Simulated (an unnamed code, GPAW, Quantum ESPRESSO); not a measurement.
# Bands by layer and vacuum level of the (100) face of fcc Ca (4-atom slab), part 2 of 6

Aim: the bands that angle-resolved photoemission would see on the (100) face of fcc Ca (4-atom slab), and the vacuum level.

unnamed code, Quantum ESPRESSO 7.5 and GPAW 26.7.0; DFT, PBE, plane-wave PAW, default files, scalar-relativistic (the session's first sound run).

So far, work function, upper face (eV): step 3 (relaxing the atoms) 2.76.

## Step 4: Layer-resolved bands, DOS and potential

This is the main run. States are solved along the surface zone's path and weighed by where they lie along the normal, since photoemission sees the top layers.

The input, input.yaml:

```yaml
crystal:
  lattice:
    - [3.951595536, 0.0, 0.0]
    - [-3.951595536, 3.951595536, 0.0]
    - [0.0, 0.0, 24.3826]
  atoms:
    - { symbol: Ca, position: [1.0, 1.0, 0.6659579226] }
    - { symbol: Ca, position: [1.0, 0.5, 0.557299058] }
    - { symbol: Ca, position: [1.0, 1.0, 0.442700942] }
    - { symbol: Ca, position: [1.0, 0.5, 0.3340420774] }
kpoints:
  mp_grid: { grid: [14, 14, 1] }
scf:
  occupations: { method: fermi_dirac, width: 0.05 }
  n_extra_bands: 11
hamiltonian:
  xc: pbe
  pseudopotentials: { kind: paw }
output:
  forces: true
  write_potential: true
  volumetric_format: []
  efg: { contact_densities: true }
  dos:
    projected: true
    de: 0.05
    e_range: [-30, 12]
    method: { smearing: { sigma: 0.15, scheme: gaussian } }
  eigenstates:
    kpoints:
      - [0.5, 0.0, 0.0]
      - [0.45833333, 0.0, 0.0]
      - [0.41666667, 0.0, 0.0]
      - [0.375, 0.0, 0.0]
      - [0.33333333, 0.0, 0.0]
      - [0.29166667, 0.0, 0.0]
      # [... 29 more points ...]
      - [0.05555556, 0.05555556, 0.0]
      - [0.02777778, 0.02777778, 0.0]
    e_range: [-8.0, 4.0]
    unfold:
      supercell_matrix: [[1, 0, 0], [0, 1, 0], [0, 0, 1]]
      layers:
        axis: 3
        edges: [0.16999, 0.388372, 0.44567, 0.55433, 0.611628, 0.830009]
```

Started as:

```bash
dft run input.yaml --threads 4 --pin off --max-ram 12288MiB --backend cpu --events-out ev --progress --plain --runs-dir out
```

Numbers of over 12 decimals in the logs are rounded to 6 here.

Log:

```text
[...]
Crystal: 4 atoms, lattice volume = 380.737 Å³
Basis set: ecut = 420 eV, 7465 PW (Γ), exchange–correlation on 54×80×360 points (8 copies of the dense FFT grid, shifted against one another)
Bands: 31, of which v1, the nominal top of the filled ones, is band 20 counted from 1 (19 counted from 0)
Symmetry: 16 space group operations
[...]
k-points: 36 of 196
[...]
SCF iter   1: F=—  HF=-7266.583694 eV  |F-HF|=—  |Δ(HF+E_count)|=         —  Δρ=1.78e-3  dr2=2.67e-1  ethr=1.77e-3  ⟨swp⟩=13.3  Hψ=7589  notcnv=0  defer=6
[...]
SCF iter   8: F=-7266.569907 eV  HF=-7266.569907 eV  |F-HF|=2.80e-9  |Δ(HF+E_count)|=  9.38e-10  Δρ=1.09e-6  dr2=8.28e-9  ethr=2.50e-10  ⟨swp⟩=16.8  Hψ=7788  notcnv=0
SCF 1 converged in 8 iterations: F = -7266.569907 eV  dr2 = 8.28e-9
[...]
SCF converged after 8 iterations
Free energy (F): -7266.569907 eV
[...]
Internal energy: -7266.524681 eV  (E = F + TS)
E sigma→0 (E₀):  -7266.547294 eV
Entropy (-TS):   -0.045226 eV (-11.307 meV/atom)
Fermi energy:    0.779098 eV
[...]
--- Forces (eV/Å), atoms counted from 1 ---
  atom   1  Ca     0.00000000     0.00000000     0.00945070
  atom   2  Ca     0.00000000     0.00000000    -0.07721000
  atom   3  Ca     0.00000000     0.00000000     0.07721000
  atom   4  Ca     0.00000000     0.00000000    -0.00945070
  max |Σ_I F_I| component: 5.20e-18 eV/Å
[...]
atom   1  Ca V_zz =    +1.790358   η = 0.0000   by run symmetry: allowed
            electrostatic potential = -2204.633090 V   contact ρ = 41262.157350 e/Å³
  atom   2  Ca V_zz =    +0.183120   η = 0.0000   by run symmetry: allowed
            electrostatic potential = -2205.269684 V   contact ρ = 41260.706976 e/Å³
  atom   3  Ca V_zz =    +0.183120   η = 0.0000   by run symmetry: allowed
            electrostatic potential = -2205.269684 V   contact ρ = 41260.706976 e/Å³
  atom   4  Ca V_zz =    +1.790358   η = 0.0000   by run symmetry: allowed
            electrostatic potential = -2204.633090 V   contact ρ = 41262.157350 e/Å³
--- Band table (eV; the first three rows and the last of 36) ---
  k-point 0: bands = [... 16 lower, -3.0104, -2.3803, -1.3021, -0.2213, 1.2335, 1.3493, 1.3494, 1.5689, ... 7 higher]
  k-point 1: bands = [... 16 lower, -2.9544, -2.3265, -1.2517, -0.1742, 1.2554, 1.3434, 1.3800, 1.5654, ... 7 higher]
  k-point 2: bands = [... 16 lower, -2.7882, -2.1672, -1.1033, -0.0364, 1.3037, 1.3151, 1.4683, 1.5345, ... 7 higher]
  k-point 35: bands = [... 16 lower, 0.4708, 0.4708, 0.8408, 0.8408, 1.2893, 1.2893, 1.2934, 1.2934, ... 7 higher]
```

Elapsed: 12 s, on 4 threads of Arm Neoverse V1, shared host; peak memory 0.88 GiB.

This step gave:

- free energy: -7266.5699 eV
- energy at zero smearing: -7266.5473 eV
- smearing term TS: 0.04523 eV
- Fermi energy: 0.7791 eV
- share of occupied states in no projected shell: 0.0635 of the occupied states in the window
- DOS at the Fermi level: 5.351 states/eV/cell
- work function, upper face: 2.753 eV
- work function, lower face: 2.753 eV

A(k,E), total over k along the path and E. Zero: Fermi level.

Values in eV⁻¹, 12 rows by 16 columns, each cell a mean:
```
4.2 4.5 4.5 3.1 2.9 3.7 4.4 4.7 5.4 4.9 5.9 4.4 3.2 2.9 3.7 4.4
6.3 6.5 5.1 4.3 4.2 3.9 2.7 2.8 4.3 5.6 3.5 4.1 4.3 4.2 3.9 2.7
4.4 2.4 1.2 0.6 0.7 1.8 2.6 2.4 3.0 3.0 3.1 2.1 0.7 0.7 1.8 2.6
1.0 1.5 1.0 1.2 1.2 1.0 2.3 2.8 1.5 1.8 2.4 1.1 1.2 1.2 1.0 2.3
0.1 1.1 1.0 1.0 0.9 1.0 1.8 1.8 1.7 1.0 1.1 1.0 1.0 0.9 1.0 1.8
0.1 0.3 1.4 0.7 0.6 1.4 0.5 0.1 0.2 0.1 0.1 1.4 0.7 0.6 1.4 0.5
0.0 0.0 0.6 1.5 1.5 0.9 0.1 0.1 0.0 0.0 0.0 0.5 1.5 1.5 0.9 0.1
0.0 0.0 0.1 0.5 0.7 0.1 0.0 0.0 0.0 0.0 0.0 0.1 0.4 0.7 0.1 0.0
0.0 0.0 0.0 0.0 0.0 0.0 0.0 0.0 0.0 0.0 0.0 0.0 0.0 0.0 0.0 0.0
0.0 0.0 0.0 0.0 0.0 0.0 0.0 0.0 0.0 0.0 0.0 0.0 0.0 0.0 0.0 0.0
0.0 0.0 0.0 0.0 0.0 0.0 0.0 0.0 0.0 0.0 0.0 0.0 0.0 0.0 0.0 0.0
0.0 0.0 0.0 0.0 0.0 0.0 0.0 0.0 0.0 0.0 0.0 0.0 0.0 0.0 0.0 0.0
```
Columns: k along the path (Å⁻¹) from 0 to 4.49 (not evenly spaced); rows upwards: E (eV) from -7.7 to 1.92.

A(k,E), top over k along the path and E. Zero: Fermi level.

Values in eV⁻¹, 12 rows by 16 columns, each cell a mean:
```
1.87 1.77 1.42 0.80 0.73 1.12 1.44 1.53 1.85 1.83 1.95 1.42 0.82 0.73 1.12 1.44
1.25 1.65 1.49 1.49 1.48 1.28 0.89 0.93 1.22 1.48 1.05 1.25 1.48 1.48 1.28 0.89
1.12 0.58 0.34 0.21 0.23 0.46 0.78 0.75 0.80 0.74 0.84 0.54 0.21 0.23 0.46 0.78
0.20 0.42 0.30 0.28 0.28 0.28 0.60 0.74 0.41 0.47 0.57 0.31 0.28 0.28 0.28 0.60
0.03 0.25 0.32 0.32 0.28 0.31 0.42 0.34 0.36 0.18 0.24 0.31 0.32 0.28 0.31 0.42
0.01 0.05 0.36 0.22 0.20 0.39 0.10 0.03 0.03 0.02 0.03 0.35 0.23 0.20 0.39 0.10
0.01 0.01 0.11 0.39 0.43 0.18 0.02 0.01 0.01 0.01 0.01 0.09 0.38 0.43 0.18 0.02
0.01 0.01 0.01 0.08 0.12 0.02 0.01 0.01 0.01 0.01 0.01 0.01 0.08 0.12 0.02 0.01
0.00 0.00 0.01 0.01 0.01 0.01 0.01 0.01 0.01 0.00 0.00 0.01 0.01 0.01 0.01 0.01
0.00 0.00 0.00 0.01 0.01 0.00 0.00 0.00 0.00 0.00 0.00 0.00 0.01 0.01 0.00 0.00
0.00 0.00 0.00 0.00 0.00 0.00 0.00 0.00 0.00 0.00 0.00 0.00 0.00 0.00 0.00 0.00
0.00 0.00 0.00 0.00 0.00 0.00 0.00 0.00 0.00 0.00 0.00 0.00 0.00 0.00 0.00 0.00
```
Columns: k along the path (Å⁻¹) from 0 to 4.49 (not evenly spaced); rows upwards: E (eV) from -7.7 to 1.92.

A(k,E), middle over k along the path and E. Zero: Fermi level.

Values in eV⁻¹, 12 rows by 16 columns, each cell a mean:
```
0.21 0.51 0.81 0.73 0.69 0.70 0.63 0.70 0.77 0.59 0.89 0.74 0.74 0.69 0.70 0.63
1.92 1.47 0.92 0.55 0.51 0.62 0.52 0.46 0.95 1.26 0.72 0.77 0.55 0.51 0.62 0.52
0.89 0.64 0.22 0.09 0.09 0.36 0.54 0.60 0.69 0.81 0.72 0.41 0.10 0.09 0.36 0.54
0.28 0.31 0.26 0.22 0.22 0.23 0.49 0.51 0.32 0.31 0.57 0.29 0.22 0.22 0.23 0.49
0.03 0.27 0.21 0.29 0.25 0.27 0.44 0.56 0.42 0.31 0.29 0.19 0.30 0.25 0.27 0.44
0.01 0.08 0.26 0.11 0.14 0.19 0.17 0.04 0.05 0.02 0.04 0.29 0.11 0.14 0.19 0.17
0.01 0.01 0.20 0.30 0.23 0.29 0.02 0.01 0.01 0.01 0.01 0.17 0.31 0.23 0.29 0.02
0.00 0.01 0.01 0.15 0.23 0.02 0.01 0.01 0.01 0.01 0.01 0.01 0.14 0.23 0.02 0.01
0.00 0.00 0.01 0.01 0.01 0.01 0.00 0.00 0.00 0.00 0.00 0.01 0.01 0.01 0.01 0.00
0.00 0.00 0.00 0.00 0.01 0.00 0.00 0.00 0.00 0.00 0.00 0.00 0.00 0.01 0.00 0.00
0.00 0.00 0.00 0.00 0.00 0.00 0.00 0.00 0.00 0.00 0.00 0.00 0.00 0.00 0.00 0.00
0.00 0.00 0.00 0.00 0.00 0.00 0.00 0.00 0.00 0.00 0.00 0.00 0.00 0.00 0.00 0.00
```
Columns: k along the path (Å⁻¹) from 0 to 4.49 (not evenly spaced); rows upwards: E (eV) from -7.7 to 1.92.

Peaks of A(k,E) at the labelled points: for each region the eleven nearest the zero at most, each over 6 % of that point's highest, and the highest may be left out; weight and spread sum the levels within three half widths or 0.3 eV, so near peaks share levels. Peaks of the spectral function, the first 40 of 84 rows:

| point | weight on | E (eV) | A (1/eV) | weight near the peak | rms spread of levels (eV) |
| --- | --- | --- | --- | --- | --- |
| (½,0) | total | -0.3 | 7.047 | 2 | 0 |
| (½,0) | total | 0.06 | 7.556 | 2 | 0 |
| (½,0) | total | 0.52 | 13.95 | 6 | 0.124 |
| (½,0) | total | 0.76 | 8.28 | 6 | 0.124 |
| (½,0) | total | 1.86 | 12.84 | 4 | 0.005 |
| (½,0) | top | -0.3 | 1.328 | 0.352 | 0 |
| (½,0) | top | 0.06 | 2.372 | 0.666 | 0 |
| (½,0) | top | 0.52 | 3.428 | 1.097 | 0.064 |
| (½,0) | top | 1.86 | 6.171 | 1.937 | 0.005 |
| (½,0) | middle | -0.3 | 2.086 | 0.623 | 0 |
| (½,0) | middle | 0.06 | 1.046 | 0.236 | 0 |
| (½,0) | middle | 0.52 | 2.194 | 1.899 | 0.115 |
| (½,0) | middle | 0.78 | 4.715 | 1.899 | 0.115 |
| Γ | total | -3.78 | 3.264 | 1 | 0 |
| Γ | total | -3.16 | 3.313 | 1 | 0 |
| Γ | total | -2.08 | 3.279 | 1 | 0 |
| Γ | total | -1 | 3.297 | 1 | 0 |
| Γ | total | 0.56 | 8.459 | 4 | 0.121 |
| Γ | total | 0.76 | 4.818 | 3 | 0.103 |
| Γ | total | 1.5 | 6.604 | 2 | 0.018 |
| Γ | top | -3.78 | 0.543 | 0.161 | 0 |
| Γ | top | -3.16 | 1.122 | 0.344 | 0 |
| Γ | top | -2.08 | 1.057 | 0.324 | 0 |
| Γ | top | -1 | 0.751 | 0.225 | 0 |
| Γ | top | 0.56 | 2.881 | 1.45 | 0.127 |
| Γ | top | 0.78 | 1.794 | 1.039 | 0.107 |
| Γ | top | 1.5 | 1.644 | 0.493 | 0.018 |
| Γ | middle | -3.78 | 1.131 | 0.356 | 0 |
| Γ | middle | -3.16 | 0.175 | 0.042 | 0 |
| Γ | middle | -2.08 | 0.974 | 0.301 | 0 |
| Γ | middle | -1 | 0.643 | 0.195 | 0 |
| Γ | middle | 0.56 | 1.134 | 0.438 | 0.093 |
| Γ | middle | 1.5 | 1.637 | 0.507 | 0.018 |
| (0,½) | total | -1.4 | 6.792 | 2 | 0 |
| (0,½) | total | -1.02 | 6.864 | 2 | 0 |
| (0,½) | total | 0.06 | 6.709 | 2 | 0 |
| (0,½) | total | 0.62 | 6.783 | 2 | 0 |
| (0,½) | total | 1.36 | 6.842 | 2 | 0 |
| (0,½) | total | 1.94 | 9.004 | 4 | 0.069 |
| (0,½) | top | -1.4 | 1.109 | 0.305 | 0 |

The DOS has structure finer than the step of the table below, so its rows give means over 2 eV, whole bins alone (the curve runs from -25.6 to 1.77 eV). Peaks (eV: height): total -23.6: 38.8, -23.0: 38.5, 0.7: 14.4; Ca 3d* 0.7: 14.0; Ca 4s -1.8: 2.13, -1.3: 2.30, -0.8: 2.88, 1.5: 0.574; Ca 4p -1.8: 0.0165; Ca 3p -23.6: 38.7, -23.0: 38.4.

* holds the states left over by the projection beside any projected weight of its own. DOS against E, zero at the Fermi level; means over each step; values in states/eV/cell:

| E (eV) | total | Ca 3d* | Ca 4s | Ca 4p | Ca 3p |
| --- | --- | --- | --- | --- | --- |
| -24 | 8.53 | 0 | 0.0126 | 0 | 8.52 |
| -22 | 3.47 | 0 | 0.00523 | 0 | 3.46 |
| -20 | 0 | 0 | 0 | 0 | 0 |
| -18 | 0 | 0 | 0 | 0 | 0 |
| -16 | 0 | 0 | 0 | 0 | 0 |
| -14 | 0 | 0 | 0 | 0 | 0 |
| -12 | 0 | 0 | 0 | 0 | 0 |
| -10 | 0 | 0 | 0 | 0 | 0 |
| -8 | 0 | 0 | 0 | 0 | 0 |
| -6 | 0 | 0 | 0 | 0 | 0 |
| -4 | 0.282 | 0.00219 | 0.279 | 0.00150 | 0 |
| -2 | 1.83 | 0.145 | 1.67 | 0.0120 | 0 |
| 0 | 6.14 | 4.89 | 1.25 | 0.00330 | 0 |

Sums over each group's atoms; a table of it gives point samples, which can step over narrow peaks. DOS of the group against E, zero at the Fermi level; 7 of 12 lines; values in states/eV:

| E (eV) | layer 1: Ca 4s | other layers: Ca 4s | layer 2: Ca 4s | layer 3: Ca 4s | layer 2: Ca 4p | layer 3: Ca 4p | layer 1: Ca 4p |
| --- | --- | --- | --- | --- | --- | --- | --- |
| -25 | 0 | 0 | 0 | 0 | 0 | 0 | 0 |
| -24 | 3.3e-5 | 3.3e-5 | 1.4e-4 | 1.4e-4 | 0 | 0 | 0 |
| -23 | 0.0109 | 0.0109 | 0.0185 | 0.0185 | 0 | 0 | 0 |
| -22 | 0 | 0 | 0 | 0 | 0 | 0 | 0 |
| -21 | 0 | 0 | 0 | 0 | 0 | 0 | 0 |
| -20 | 0 | 0 | 0 | 0 | 0 | 0 | 0 |
| -19 | 0 | 0 | 0 | 0 | 0 | 0 | 0 |
| -18 | 0 | 0 | 0 | 0 | 0 | 0 | 0 |
| -17 | 0 | 0 | 0 | 0 | 0 | 0 | 0 |
| -16 | 0 | 0 | 0 | 0 | 0 | 0 | 0 |
| -15 | 0 | 0 | 0 | 0 | 0 | 0 | 0 |
| -14 | 0 | 0 | 0 | 0 | 0 | 0 | 0 |
| -13 | 0 | 0 | 0 | 0 | 0 | 0 | 0 |
| -12 | 0 | 0 | 0 | 0 | 0 | 0 | 0 |
| -11 | 0 | 0 | 0 | 0 | 0 | 0 | 0 |
| -10 | 0 | 0 | 0 | 0 | 0 | 0 | 0 |
| -9 | 0 | 0 | 0 | 0 | 0 | 0 | 0 |
| -8 | 0 | 0 | 0 | 0 | 0 | 0 | 0 |
| -7 | 0 | 0 | 0 | 0 | 0 | 0 | 0 |
| -6 | 0 | 0 | 0 | 0 | 0 | 0 | 0 |
| -5 | 0 | 0 | 0 | 0 | 0 | 0 | 0 |
| -4 | 0.00459 | 0.00459 | 0.0110 | 0.0110 | 9.2e-6 | 9.2e-6 | 2.3e-5 |
| -3 | 0.269 | 0.269 | 0.297 | 0.297 | 0.00280 | 0.00280 | 0.00129 |
| -2 | 0.477 | 0.477 | 0.432 | 0.432 | 0.00471 | 0.00471 | 0.00262 |
| -1 | 0.657 | 0.657 | 0.545 | 0.545 | 0.00265 | 0.00265 | 0.00215 |
| 0 | 0.208 | 0.208 | 0.205 | 0.205 | 3.2e-4 | 3.2e-4 | 3.9e-4 |
| 1 | 0.0575 | 0.0575 | 0.0319 | 0.0319 | 1.2e-4 | 1.2e-4 | 1.3e-4 |

Simulated valence spectra by photon energy, shown to 13 eV, since a deeper line would dwarf them at some energies; the 100 % can be that line's tail at the edge; this run's widths, added to any smearing of the DOS itself: Gaussian 0.6 eV, Lorentzian 0.2 eV plus 0.03 an eV of depth. Intensity against binding energy, zero at the Fermi level; values in % of the maximum within 13 eV:

| binding energy (eV) | 21.2 eV | 40.8 eV | 1486.7 eV | 5950 eV | 8047.8 eV |
| --- | --- | --- | --- | --- | --- |
| -1.0 | 3.02 | 3.12 | 3.91 | 2.83 | 2.74 |
| -0.5 | 14.9 | 14.9 | 9.01 | 7.33 | 7.22 |
| 0.0 | 79.8 | 79.7 | 41.2 | 36.7 | 36.5 |
| 0.5 | 87.6 | 87.9 | 88.4 | 85.9 | 85.8 |
| 1.0 | 47.9 | 48.8 | 98.5 | 99.0 | 99.0 |
| 1.5 | 24.2 | 25.1 | 86.5 | 87.9 | 87.9 |
| 2.0 | 13.3 | 14.1 | 72.2 | 73.7 | 73.7 |
| 2.5 | 7.66 | 8.17 | 56.1 | 57.4 | 57.4 |
| 3.0 | 4.84 | 5.16 | 43.3 | 44.2 | 44.2 |
| 3.5 | 2.59 | 2.69 | 25.7 | 25.9 | 25.8 |
| 4.0 | 1.11 | 1.24 | 10.9 | 9.92 | 9.82 |
| 4.5 | 0.516 | 0.684 | 4.90 | 3.37 | 3.22 |
| 5.0 | 0.344 | 0.525 | 3.73 | 2.02 | 1.86 |
| 5.5 | 0.259 | 0.449 | 3.40 | 1.56 | 1.39 |
| 6.0 | 0.205 | 0.406 | 3.30 | 1.34 | 1.15 |
| 6.5 | 0.167 | 0.379 | 3.30 | 1.21 | 1.02 |
| 7.0 | 0.140 | 0.364 | 3.37 | 1.14 | 0.937 |
| 7.5 | 0.118 | 0.357 | 3.48 | 1.11 | 0.892 |
| 8.0 | 0.102 | 0.355 | 3.64 | 1.11 | 0.870 |
| 8.5 | 0.0886 | 0.359 | 3.83 | 1.12 | 0.866 |
| 9.0 | 0.0778 | 0.367 | 4.05 | 1.14 | 0.875 |
| 9.5 | 0.0689 | 0.379 | 4.31 | 1.19 | 0.896 |
| 10.0 | 0.0615 | 0.395 | 4.60 | 1.24 | 0.928 |
| 10.5 | 0.0552 | 0.414 | 4.94 | 1.31 | 0.971 |
| 11.0 | 0.0499 | 0.438 | 5.32 | 1.39 | 1.02 |
| 11.5 | - | 0.466 | 5.76 | 1.49 | 1.09 |
| 12.0 | - | 0.500 | 6.26 | 1.60 | 1.17 |
| 12.5 | - | 0.539 | 6.83 | 1.73 | 1.26 |

Maxima picked by a test of local sharpness, so broad peaks and shoulders can be missing; peaks within 0.45 eV of a curve's cut are left out. Valence peaks, by row:

| photon energy (eV) | binding energy (eV) | height (% of the maximum within 13 eV) | main shell | its share (%) |
| --- | --- | --- | --- | --- |
| 21.2 | 0.25 | 100 | Ca 3d* | 95.44 |
| 40.8 | 23.55 | 224.2 | Ca 3p | 99.97 |
| 40.8 | 0.25 | 100 | Ca 3d* | 94.91 |
| 1487 | 23.35 | 2573 | Ca 3p | 99.97 |
| 1487 | 0.85 | 100 | Ca 4s | 94.66 |
| 5950 | 23.3 | 621 | Ca 3p | 99.87 |
| 5950 | 0.9 | 100 | Ca 4s | 99.4 |
| 8048 | 23.3 | 440.9 | Ca 3p | 99.82 |
| 8048 | 0.9 | 100 | Ca 4s | 99.61 |

From the Fermi level. Table of planar mean, electrostatic potential by z:

| z (Å) | planar mean, electrostatic potential (eV) |
| --- | --- |
| 0.0 | 2.75 |
| 0.5 | 2.75 |
| 1.0 | 2.75 |
| 1.5 | 2.75 |
| 2.0 | 2.75 |
| 2.5 | 2.75 |
| 3.0 | 2.75 |
| 3.5 | 2.75 |
| 4.0 | 2.74 |
| 4.5 | 2.73 |
| 5.0 | 2.68 |
| 5.5 | 2.57 |
| 6.0 | 2.29 |
| 6.5 | 1.66 |
| 7.0 | 0.282 |
| 7.5 | -3.11 |
| 8.0 | -7.52 |
| 8.5 | -5.85 |
| 9.0 | -1.05 |
| 9.5 | 0.417 |
| 10.0 | -1.34 |
| 10.5 | -6.12 |
| 11.0 | -6.79 |
| 11.5 | -2.06 |
| 12.0 | 0.535 |
| 12.5 | 0.247 |
| 13.0 | -3.22 |
| 13.5 | -7.29 |
| 14.0 | -5.05 |
| 14.5 | -0.550 |
| 15.0 | 0.357 |
| 15.5 | -1.96 |
| 16.0 | -6.86 |
| 16.5 | -6.81 |
| 17.0 | -2.02 |
| 17.5 | 0.706 |
| 18.0 | 1.85 |
| 18.5 | 2.38 |
| 19.0 | 2.60 |
| 19.5 | 2.70 |
| 20.0 | 2.73 |
| 20.5 | 2.75 |
| 21.0 | 2.75 |
| 21.5 | 2.75 |
| 22.0 | 2.75 |
| 22.5 | 2.75 |
| 23.0 | 2.75 |
| 23.5 | 2.75 |
| 24.0 | 2.75 |

The spectra weight each projected shell by its atomic cross section (Dirac–Hartree–Slater) and angular factor, for linear light with the analyser at 10° from the polarisation. Broadening, on top of any smearing of the DOS itself: a Gaussian of 0.6 eV and a Lorentzian of 0.2 eV plus 0.03 times the binding energy (full widths), Fermi edge at 20 K. Each atom is damped by exp[−depth/(λ cos θ)], θ = 75° from the normal, λ from the universal curve. Curves are cut 10 eV under the photon energy, above any shell that the free atom's threshold puts out of reach, or at the lower edge of the window: 11.2 eV at 21.2 eV, 25.6 eV at 40.8 eV, 25.6 eV at 1486.7 eV, 25.6 eV at 5950 eV and 25.6 eV at 8047.8 eV. A star in tables and legends marks shells that hold the states left over by the projection (6.3 % of the filled ones), a stand-in for orbitals that the files don't project on. Dipole terms alone, which is rough above 3 keV; no background, satellites or final-state effects.

Share of each shell in the spectrum's area (%), by photon energy:

| shell | 21.2 eV | 40.8 eV | 1486.7 eV | 5950 eV | 8047.8 eV |
| --- | --- | --- | --- | --- | --- |
| Ca 4s | 13.5 | 3.9 | 4.6 | 17.4 | 22.9 |
| Ca 3p | 0.0 | 73.4 | 95.2 | 82.6 | 77.1 |
| Ca 3d* | 86.5 | 22.7 | 0.2 | 0.0 | 0.0 |

Regions along c: top from 14.9 to 20.2 Å, middle from 10.9 to 13.5 Å. The middle region lies between layers and holds no atom.

States with weight above 0.08 nearest the zero at (½,0) of the zone, within the window kept, -3.8 to 1.9 eV (levels that the program groups as degenerate share a row):

| E (eV) | weight, total | weight, top | weight, middle |
| --- | --- | --- | --- |
| -0.31 | 2.00 | 0.35 | 0.62 |
| 0.06 | 2.00 | 0.67 | 0.24 |
| 0.51 | 2.00 | 0.54 | 0.17 |
| 0.51 | 2.00 | 0.49 | 0.31 |
| 0.78 | 2.00 | 0.07 | 1.41 |
| 1.86 | 2.00 | 0.97 | 0.02 |
| 1.87 | 2.00 | 0.97 | 0.02 |

States with weight above 0.08 nearest the zero at Γ of the zone, within the window kept, -3.8 to 1.9 eV (levels that the program groups as degenerate share a row):

| E (eV) | weight, total | weight, top | weight, middle |
| --- | --- | --- | --- |
| -3.79 | 1.00 | 0.16 | 0.36 |
| -3.16 | 1.00 | 0.34 | 0.04 |
| -2.08 | 1.00 | 0.32 | 0.30 |
| -1.00 | 1.00 | 0.23 | 0.20 |
| 0.45 | 1.00 | 0.41 | 0.08 |
| 0.57 | 1.00 | 0.24 | 0.22 |
| 0.57 | 1.00 | 0.40 | 0.08 |
| 0.79 | 1.00 | 0.40 | 0.06 |
| 1.48 | 1.00 | 0.26 | 0.27 |
| 1.51 | 1.00 | 0.24 | 0.24 |

States with weight above 0.08 nearest the zero at (0,½) of the zone, within the window kept, -3.8 to 1.9 eV (levels that the program groups as degenerate share a row):

| E (eV) | weight, total | weight, top | weight, middle |
| --- | --- | --- | --- |
| -1.41 | 2.00 | 0.30 | 0.73 |
| -1.02 | 2.00 | 0.61 | 0.16 |
| 0.06 | 2.00 | 0.62 | 0.59 |
| 0.62 | 2.00 | 0.71 | 0.26 |
| 1.35 | 2.00 | 0.57 | 0.36 |
| 1.91 | 2.00 | 0.93 | 0.03 |

States with weight above 0.08 nearest the zero at (½,½) of the zone, within the window kept, -3.8 to 1.9 eV (levels that the program groups as degenerate share a row):

| E (eV) | weight, total | weight, top | weight, middle |
| --- | --- | --- | --- |
| -1.41 | 2.00 | 0.30 | 0.73 |
| -1.02 | 2.00 | 0.61 | 0.16 |
| 0.06 | 2.00 | 0.62 | 0.59 |
| 0.62 | 2.00 | 0.71 | 0.26 |
| 1.35 | 2.00 | 0.57 | 0.36 |
| 1.91 | 2.00 | 0.93 | 0.03 |

The largest force component on a free atom is 0.009 eV/Å, so the atoms are at rest for these settings too. At the Fermi level the DOS is 5.35 states/eV a cell.

[end of part 2 of 6]

[Logs are printed without paths, hosts, clocks, repeated set-up lines and the standing remarks that a program may print on its own settings, such as how far it seeks lower states.]

[Hosts, paths, dates, database ids (printed as entryN), source tags and the programs' standing remarks are cut or masked in the printed files.]

[Maps of the electrostatic potential energy from the unnamed code leave out the sawtooth potential of an applied field or a dipole correction, so their vacuum need not be flat; work functions include it.]
